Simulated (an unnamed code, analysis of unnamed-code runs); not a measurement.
# Cr on the Ga site in GaP: charge-transition level, r2SCAN

Subject: Cr on the Ga site in GaP. Wanted: its charge-transition level, in one set-up (r2SCAN, 64-site cell, r2SCAN lattice, 500 eV, k: the single point 1/4 1/4 1/4 then 2x2x2 shifted 0.5 0.5 0.5). The model is a cell of 64 host atoms with 1 Ga taken out and 1 Cr put in. The level is the Fermi energy at which two charge states have equal formation energy, after a correction for the images of the charge. A meta-GGA costs about twice a GGA and mends lattice constants and part of the gap.

What was measured. (0/-1) level above the valence-band top: 1.125 eV at 4.2 K, by two-step excitation of photoluminescence (optical) (quoted in “Electronic structure of transition-atom impurities in GaP”, 1985, V. A. Singh and Alex Zunger, quoting earlier work (1982)). (+1/0) level above the valence-band top: 0.5 eV, by quenching data and EPR; photocapacitance (quoted in “Electronic structure of transition-atom impurities in GaP”, 1985, V. A. Singh and Alex Zunger, quoting earlier work (1978)). The runs below try to reproduce this.

Calculated with the unnamed code; plane-wave PAW DFT, r2SCAN; relaxation of all atoms of a defect supercell.

### 1. Set-up

The cell holds 64 atoms: 31 Ga, 32 P and 1 Cr. Its edges and angles: a = 10.901 Å, b = 10.901 Å, c = 10.901 Å, α = 90.0°, β = 90.0°, γ = 90.0°. It derives from GaP (space group F-43m). Nearest the centre at fractional (0.500, 0.500, 0.500): Cr57 at 0.00 Å, P16 at 2.36 Å, P38 at 2.36 Å, P23 at 2.36 Å, P61 at 2.36 Å, Ga34 at 3.85 Å, Ga19 at 3.85 Å, Ga12 at 3.85 Å. The cell carries charge +1.

The host's primitive cell comes from a first run (plane-wave PAW DFT, r2SCAN; relaxation of the host's cell and atoms): vectors of 3.854, 3.854 and 3.854 Å. That is 20.24 Å³ an atom. The supercell is built on it.

### 2. Relaxation, charge +1

Every later number rests on the structure around the defect, so the atoms are relaxed at the host's lattice first.

relax0/input.yaml

```yaml
relax:
  f_tol: 0.02
  max_steps: 80
  random_displacement: { amplitude: 0.05, seed: 923 }
crystal:
  lattice:
    - [10.901, 0.0, 0.0]
    - [0.0, 0.0, -10.901]
    - [0.0, 10.901, 0.0]
  atoms:
    - { symbol: Ga, position: [0.0, 0.0, 0.0] }
    - { symbol: Ga, position: [0.0, 0.25, 0.25] }
    - { symbol: Ga, position: [0.25, 0.0, 0.25] }
    - { symbol: Ga, position: [0.25, 0.25, 0.0] }
    - { symbol: P, position: [0.125, 0.125, 0.125] }
    - { symbol: P, position: [0.125, 0.375, 0.375] }
    - { symbol: P, position: [0.375, 0.125, 0.375] }
    - { symbol: P, position: [0.375, 0.375, 0.125] }
    - { symbol: Ga, position: [0.0, 0.0, 0.5] }
    - { symbol: Ga, position: [0.0, 0.25, 0.75] }
    - { symbol: Ga, position: [0.25, 0.0, 0.75] }
    - { symbol: Ga, position: [0.25, 0.25, 0.5] }
    - { symbol: P, position: [0.125, 0.125, 0.625] }
    - { symbol: P, position: [0.125, 0.375, 0.875] }
    - { symbol: P, position: [0.375, 0.125, 0.875] }
    - { symbol: P, position: [0.375, 0.375, 0.625] }
    - { symbol: Ga, position: [0.0, 0.5, 0.0] }
    - { symbol: Ga, position: [0.0, 0.75, 0.25] }
    - { symbol: Ga, position: [0.25, 0.5, 0.25] }
    - { symbol: Ga, position: [0.25, 0.75, 0.0] }
    - { symbol: P, position: [0.125, 0.625, 0.125] }
    - { symbol: P, position: [0.125, 0.875, 0.375] }
    - { symbol: P, position: [0.375, 0.625, 0.375] }
    - { symbol: P, position: [0.375, 0.875, 0.125] }
    - { symbol: Ga, position: [0.0, 0.5, 0.5] }
    - { symbol: Ga, position: [0.0, 0.75, 0.75] }
    - { symbol: Ga, position: [0.25, 0.5, 0.75] }
    - { symbol: Ga, position: [0.25, 0.75, 0.5] }
    - { symbol: P, position: [0.125, 0.625, 0.625] }
    - { symbol: P, position: [0.125, 0.875, 0.875] }
    - { symbol: P, position: [0.375, 0.625, 0.875] }
    - { symbol: P, position: [0.375, 0.875, 0.625] }
    - { symbol: Ga, position: [0.5, 0.0, 0.0] }
    - { symbol: Ga, position: [0.5, 0.25, 0.25] }
    - { symbol: Ga, position: [0.75, 0.0, 0.25] }
    - { symbol: Ga, position: [0.75, 0.25, 0.0] }
    - { symbol: P, position: [0.625, 0.125, 0.125] }
    - { symbol: P, position: [0.625, 0.375, 0.375] }
    - { symbol: P, position: [0.875, 0.125, 0.375] }
    - { symbol: P, position: [0.875, 0.375, 0.125] }
    - { symbol: Ga, position: [0.5, 0.0, 0.5] }
    - { symbol: Ga, position: [0.5, 0.25, 0.75] }
    - { symbol: Ga, position: [0.75, 0.0, 0.75] }
    - { symbol: Ga, position: [0.75, 0.25, 0.5] }
    - { symbol: P, position: [0.625, 0.125, 0.625] }
    - { symbol: P, position: [0.625, 0.375, 0.875] }
    - { symbol: P, position: [0.875, 0.125, 0.875] }
    - { symbol: P, position: [0.875, 0.375, 0.625] }
    - { symbol: Ga, position: [0.5, 0.5, 0.0] }
    - { symbol: Ga, position: [0.5, 0.75, 0.25] }
    - { symbol: Ga, position: [0.75, 0.5, 0.25] }
    - { symbol: Ga, position: [0.75, 0.75, 0.0] }
    - { symbol: P, position: [0.625, 0.625, 0.125] }
    - { symbol: P, position: [0.625, 0.875, 0.375] }
    - { symbol: P, position: [0.875, 0.625, 0.375] }
    - { symbol: P, position: [0.875, 0.875, 0.125] }
    - { symbol: Cr, position: [0.5, 0.5, 0.5], spin: 2.0 }
    - { symbol: Ga, position: [0.5, 0.75, 0.75] }
    - { symbol: Ga, position: [0.75, 0.5, 0.75] }
    - { symbol: Ga, position: [0.75, 0.75, 0.5] }
    - { symbol: P, position: [0.625, 0.625, 0.625] }
    - { symbol: P, position: [0.625, 0.875, 0.875] }
    - { symbol: P, position: [0.875, 0.625, 0.875] }
    - { symbol: P, position: [0.875, 0.875, 0.625] }
  host:
    repeats: [2, 2, 2]
    atoms:
      - { symbol: Ga, position: [0.0, 0.0, 0.0] }
      - { symbol: Ga, position: [0.0, 0.5, 0.5] }
      # ... 6 more atoms of the perfect host
total_charge: 1
basis:
  ecutwfc: 500
  xc_grid: 2
hamiltonian:
  xc: r2scan
kpoints:
  mp_grid: { grid: [1, 1, 1], shift: [0.25, 0.25, 0.25] }
magnetization:
  spin_polarized: true
  initial_magnetization: 2
  spin_locking: { lock_magnetization: hard }
scf:
  occupations: { method: fermi_dirac, width: 0.01 }
  max_iter: 120
output:
  forces: true
  charged_corrections:
    epsilon: 10.68
    static_epsilon: 12.72
    defect_position: [0.5, 0.5, 0.5]
checkpoint:
  write: "../relax0.run"
  compress: false
  write_wavefunctions: true
  write_every: 100000
```

Started as:

```bash
$ dft run input.yaml --threads 32 --pin off --max-ram 84787MiB --backend cuda --events-out ev --progress --plain --runs-dir out --max-vram 78GiB
```

Numbers of over 12 decimals in the logs are rounded to 6 here.

Log:

```text
[... repeated set-up lines and file paths are left out, and long positions are rounded to six places ...]
Warning: This run holds its total moment fixed (magnetization.spin_locking.lock_magnetization: hard) and mixes its density by anderson or broyden (scf.mixing.algorithm, typed or taken by auto). [...]
Engine: dft, aarch64-unknown-linux-gnu
Pseudopotentials: kind: paw
Pseudopotential: Ga, paw, valence charge 13, recommended cutoff 500 eV (meta_gga), Ga.paw
Pseudopotential: P, paw, valence charge 5, recommended cutoff 500 eV (meta_gga), P.paw
Pseudopotential: Cr, paw, valence charge 14, recommended cutoff 500 eV (meta_gga), Cr.paw
Functional definition: r2SCAN
  parameter k0 = 0.174
  parameter k1 = 0.065
  parameter a1 = 4.9479
  exchange = r2scan_x(k0 = k0, k1 = k1, a1 = a1)
  correlation = r2scan_c
[...]
Crystal: 64 atoms, lattice volume = 1295.385 Å³
Basis set: ecut = 500 eV, 32987 PW (Γ), exchange–correlation on 160×160×160 points (8 copies of the dense FFT grid, shifted against one another)
Bands: 353, of which v1, the nominal top of the filled ones, is band 288 counted from 1 (287 counted from 0)
Symmetry: 1 space group operations
k-points: 1
Non-local potential: Ga, projectors of the file, l = 0: 2, l = 1: 2, l = 2: 3, l = 3: 1
Non-local potential: P, projectors of the file, l = 0: 2, l = 1: 2, l = 2: 2
Non-local potential: Cr, projectors of the file, l = 0: 3, l = 1: 2, l = 2: 3, l = 3: 1
PAW form: soft (Blöchl's): semilocal exchange-correlation on the pseudo side does not see the compensation charge
PAW frozen core: Ga, regenerated for the run's functional (the file was generated under x = pbe(κ = 0.804, μ = 0.219515), c = pbe(β = 0.066725))
PAW frozen core: P, regenerated for the run's functional (the file was generated under x = pbe(κ = 0.804, μ = 0.219515), c = pbe(β = 0.066725))
PAW frozen core: Cr, regenerated for the run's functional (the file was generated under x = pbe(κ = 0.804, μ = 0.219515), c = pbe(β = 0.066725))
PAW one-centre angular grid: Ga, 590 points (default); XC on 160 Gauss nodes
PAW one-centre angular grid: P, 302 points (default); XC on 160 Gauss nodes
PAW one-centre angular grid: Cr, 590 points (default); XC on 160 Gauss nodes
Initial density: superposition of atomic densities (chi_scale 0.1, normalization cell)
Starting moments: Σ|m| = 2 μB on 1 of 64 sites
Initial wavefunctions: pseudopotential atomic-orbital guess
[...]
Functional: x = r2scan, c = r2scan; τ floored in thin density (d = 2e-4 eV/Å³)
SCF iter   1: F=—  HF=-145214.511343 eV  |Δ(HF+E_count)|=         —  Δρ=2.74e-2 (↑2.62e-2 ↓2.74e-2)  dr2=3.74e1  dr2_τ=1.67e-1  dr2_m=1.35e-1  M=2.000 μB ∫|m|=2.596 μB  Hψ=2752
preconditioner: auto → Resta (q_TF=auto, 2.384 Å⁻¹)  ε∞=4.0  [insulator: Δε(μ)=0.961 eV  Ē_g=14.096 eV  σ=0.010 eV  W_gap=1.00  n_scr=304 (ndim 8)  ℏωp=24.6 eV  f_vac=0.000  D(μ)=0.00/eV (n_scr^D=0)  ε∞_Penn≈4.0]
spin=Collinear: Resta preconditioning applied to the charge; magnetization (m = ρ↑ − ρ↓) channel mixes plain (no charge-response kernel on spin).
SCF iter   2: F=—  HF=-145212.780067 eV  |Δ(HF+E_count)|=    1.73e0  Δρ=1.79e-2 (↑1.76e-2 ↓1.79e-2)  dr2=1.36e1  dr2_τ=2.12e-2  dr2_m=9.44e-2  M=2.000 μB ∫|m|=2.828 μB  Hψ=1414  κ⁻¹=1.0e0(r=1)
[...]
SCF iter  13: F=-145212.762189 eV  HF=-145212.762190 eV  |Δ(HF+E_count)|=   2.48e-6  Δρ=6.41e-6 (↑2.99e-6 ↓6.41e-6)  dr2=1.74e-6  dr2_τ=9.39e-9  dr2_m=5.72e-8  M=2.000 μB ∫|m|=3.841 μB  Hψ=2362
SCF 1 converged in 13 iterations: F = -145212.762189 eV  dr2 = 1.74e-6
  greatest PAW one-centre occupation: 1.000 electrons in one spin orbital (limit 2), on the Cr atom at site 56 (counted from 0), in its partial waves of l = 0
relax step   1: F+E_penalty+E_count = -145212.76218925 eV  Δ(F+E_penalty+E_count) = +0.000e0 eV  max|allowed force component| = 9.543e-1 eV/Å  Δτ_max = 0.0000 Å  (13 SCF iters, dr2 threshold 1.00e-5 eV, accepted)
[... the SCF cycles and remarks between the steps are left out from here to the last step ...]
relax step   2: F+E_penalty+E_count = -145213.65311931 eV  Δ(F+E_penalty+E_count) = -8.909e-1 eV  max|allowed force component| = 3.282e-1 eV/Å  Δτ_max = 0.0905 Å  (8 SCF iters, dr2 threshold 5.69e-5 eV, accepted)
relax step   3: F+E_penalty+E_count = -145213.74310883 eV  Δ(F+E_penalty+E_count) = -8.999e-2 eV  max|allowed force component| = 2.610e-1 eV/Å  Δτ_max = 0.1199 Å  (11 SCF iters, dr2 threshold 6.73e-6 eV, accepted)
relax step   4: F+E_penalty+E_count = -145213.77304302 eV  Δ(F+E_penalty+E_count) = -2.993e-2 eV  max|allowed force component| = 2.715e-2 eV/Å  Δτ_max = 0.0855 Å  (9 SCF iters, dr2 threshold 8.06e-6 eV, accepted)
[...]
SCF 5 converged in 9 iterations: F = -145213.774145 eV  dr2 = 1.70e-8
relax step   5: F+E_penalty+E_count = -145213.77414489 eV  Δ(F+E_penalty+E_count) = -1.102e-3 eV  max|allowed force component| = 9.551e-3 eV/Å  Δτ_max = 0.0085 Å  (9 SCF iters, accepted)
[...]
iter 1 solved again at ethr=1.14e-12 eV; its pass at ethr=3.10e-3 eV (dr2=6.56e-9 eV) is discarded
SCF iter   1: F=—  HF=-145213.774145 eV  |Δ(HF+E_count)|=         —  Δρ=4.40e-7 (↑3.64e-7 ↓4.40e-7)  dr2=6.04e-9  dr2_τ=6.91e-11  dr2_m=4.50e-10  M=2.000 μB ∫|m|=3.564 μB  Hψ=2566
[...]
SCF iter   2: F=-145213.774145 eV  HF=-145213.774145 eV  |Δ(HF+E_count)|=   1.05e-9  Δρ=7.43e-7 (↑2.65e-7 ↓7.43e-7)  dr2=1.32e-8  dr2_τ=1.56e-10  dr2_m=1.47e-9  M=2.000 μB ∫|m|=3.565 μB  Hψ=2045
SCF 6 converged in 2 iterations: F = -145213.774145 eV  dr2 = 1.32e-8
[...]
NSCF: frozen V_eff on 1 k-points
the band table was solved once a step of the walk had ended and its energy, with any forces and stress, was formed, with the checks that follow a solve (2395 applications of the Hamiltonian). They found nothing against the state; [...]
SCF converged after 2 iterations
Stability not checked: this state was not tested for a lower state beside it, because the mixer in use, unlike msr1, does not test its closes by its own steps (another_mixer; see scf.mixing.algorithm and scf.lower_state_search)
Magnetization: 2.0000 μB (289.0000 up, 287.0000 down)
Absolute magnetization: 3.5618 μB (∫|ρ↑−ρ↓|, with the PAW one-centre terms)
Spin contamination: 0.3180 ħ² per cell (⟨S²⟩ above its minimum at these occupations)
Per-site moments (μB) at R_I (Å): [(-0.000572454, 0.971767), (0.000210732, 0.972298), (0.00021045, 0.972404), [... 6 left out ...]
Free energy (F): -145213.774145 eV
Harris-Foulkes:  -145213.774145 eV  (|F-HF|=2.74e-9)
Internal energy: -145213.774145 eV  (E = F + TS)
E sigma→0 (E₀):  -145213.774145 eV
Fermi energy:    6.999630 (↑ 6.983855, ↓ 7.471386) eV
--- Per-component energies (eV) ---
  E_band       = -2416.115565
  E_kinetic    = 6145.743887
  E_local      = -70374.808315  (includes V_loc(G=0)·N_el)
  E_nonlocal   = 14387.072460
  E_hartree    = 32511.751930
  E_xc         = -3933.677630
  E_vxc        = -4116.505322  (∫ρ·V_xc dr)
  E_paw        = -81755.266920  (= ΣΔE_a)
  E_vpaw       = -13682.274829  (= ΣTr[D̂ρ^β])
  E_aug_tail   = -0.001062  (compensation charges beyond the density's cutoff)
  E_vtau       = 201.150055  (kinetic-family band-sum trace: ∫τ·v_τ [+ j·A + Jᵃ·Aᵃ] dr)
  E_ewald      = -42171.164054
  E_core_change = -23.424442  (= ΣΔE_core)
  E_smearing   = -0.000000  (= −TS)
  E_closure    = 0.000000  (closes the sum)
  E_deformation_potential = 13.487362  (in the stress; not in F)
  Σ components = -145213.774145   (vs F -145213.774145, Δ=0.00e0)
--- Forces (eV/Å), atoms counted from 1 ---
  atom   1  Ga    -0.00106708     0.00036040     0.00543036
  atom   2  Ga    -0.00322435    -0.00477377     0.00193591
  [... 4 atoms left out ...]
  [... 58 more lines of this table ...]
  max |Σ_I F_I| component: 1.00e-3 eV/Å
--- Charged-cell corrections in eV (Makov–Payne, q = +1.000 e, ε = 12.720) ---
  F (periodic)     = -145213.774145  (uncorrected; the corrections below are reported, never added to it)
  E_corr1          = +0.147324  (monopole, q²α_M/2εL)
  F Makov-Payne    = -145213.626821  (F + E_corr1; no measured alignment; for a localised charge, not one spread in a band: unchecked)
  no potential alignment in this run, which stands beside a crystal: run the host's input off dft write-host-input, and read the two finished runs by dft place-levels (neither reads a slab, a wire or a sheet, whose cell leaves a vacuum)
--- Band table (eV) ---
  k-point 0 ↑: bands = ["-69.0035", "-39.2200", "-39.1549", "-39.1546", "-8.1940", "-8.1940", "-8.1939", "-8.1873", "-8.1854", "-8.1853", [... rest cut ...]
  k-point 0 ↓: bands = ["-65.8037", "-36.0089", "-35.9365", "-35.9359", "-8.1945", "-8.1944", "-8.1942", "-8.1877", "-8.1856", "-8.1855", [... rest cut ...]
--- Relaxed structure (5 steps of the walk, 5 accepted, 0 SCFs on fresh bases) ---
  F+E_penalty+E_count = -145213.77414489 eV   max|allowed force component| = 9.551e-3 eV/Å
  atoms:
    - { symbol: Ga, position: [-0.000495, 0.000490, 0.000841] }
    - { symbol: Ga, position: [-7.10974504660224e-5, 0.250324, 0.250867] }
    [... 4 atoms left out ...]
  [... 58 more lines of this table ...]
```

Run time: 16 s. Hardware: 1 × NVIDIA GB200 with 32 threads of Arm Neoverse V2, shared host; peak memory 2.7 GiB; 47 s of CPU time.

Relaxation path:

```
step  energy less that of the first step (eV)  largest force component (eV/Å)
   1                                   0.0000                          0.9543
   2                                  -0.8909                          0.3282
   3                                  -0.9809                          0.2610
   4                                  -1.0109                          0.0271
   5                                  -1.0120                          0.0096
```

The atoms that moved most (Å, from the sites as typed, ahead of the random displacement, the mean shift of all atoms taken out):

```
atom      dx      dy      dz  length
 P61  -0.056  -0.056   0.057   0.097
Cr57  -0.033  -0.033   0.033   0.057
Ga42   0.030   0.014   0.006   0.034
Ga27  -0.007   0.014  -0.030   0.033
Ga50   0.030  -0.006  -0.013   0.033
Ga51   0.014  -0.007  -0.029   0.033
Ga44   0.014   0.028   0.006   0.032
Ga28  -0.006   0.028  -0.014   0.032
```

Neighbours of Cr57 at the end:

```
atom  distance (Å)
 P16         2.316
 P38         2.317
 P23         2.317
 P61         2.320
Ga12         3.815
Ga19         3.815
Ga34         3.815
Ga42         3.869
Ga27         3.869
Ga28         3.869
Ga44         3.869
Ga50         3.869
Ga51         3.870
Ga58         3.891
Ga60         3.893
Ga59         3.893
```

This step gave:

```yaml
free_energy: -145213.7741 eV
total_moment: 2 μB
integral_of_the_absolute_spin_density: 3.562 μB
spin_contamination: 0.3180
```

The other runs of this kind differ in structure, charge or spin alone:

```
                  run    outcome  energy less the first (eV)  moment (μB)  time
relaxation, charge +1  converged                      0.0000         2.00  16 s
 relaxation, charge 0  converged                      7.2156         3.00  12 s
```

The relaxation ends 16 meV an atom lower than the displaced start, with a largest force component of 0.0096 eV/Å.

[end of part 1 of 2]

[Logs are printed without paths, hosts, clocks, repeated set-up lines and the standing remarks that a program may print on its own settings, such as how far it seeks lower states.]

[Hosts, paths, dates, database ids (printed as entryN), source tags and the programs' standing remarks are cut or masked in the printed files.]

[For some hosts the program warned that the k-mesh of the response run may be too coarse for force constants and the static dielectric constant; such warnings are not shown here.]
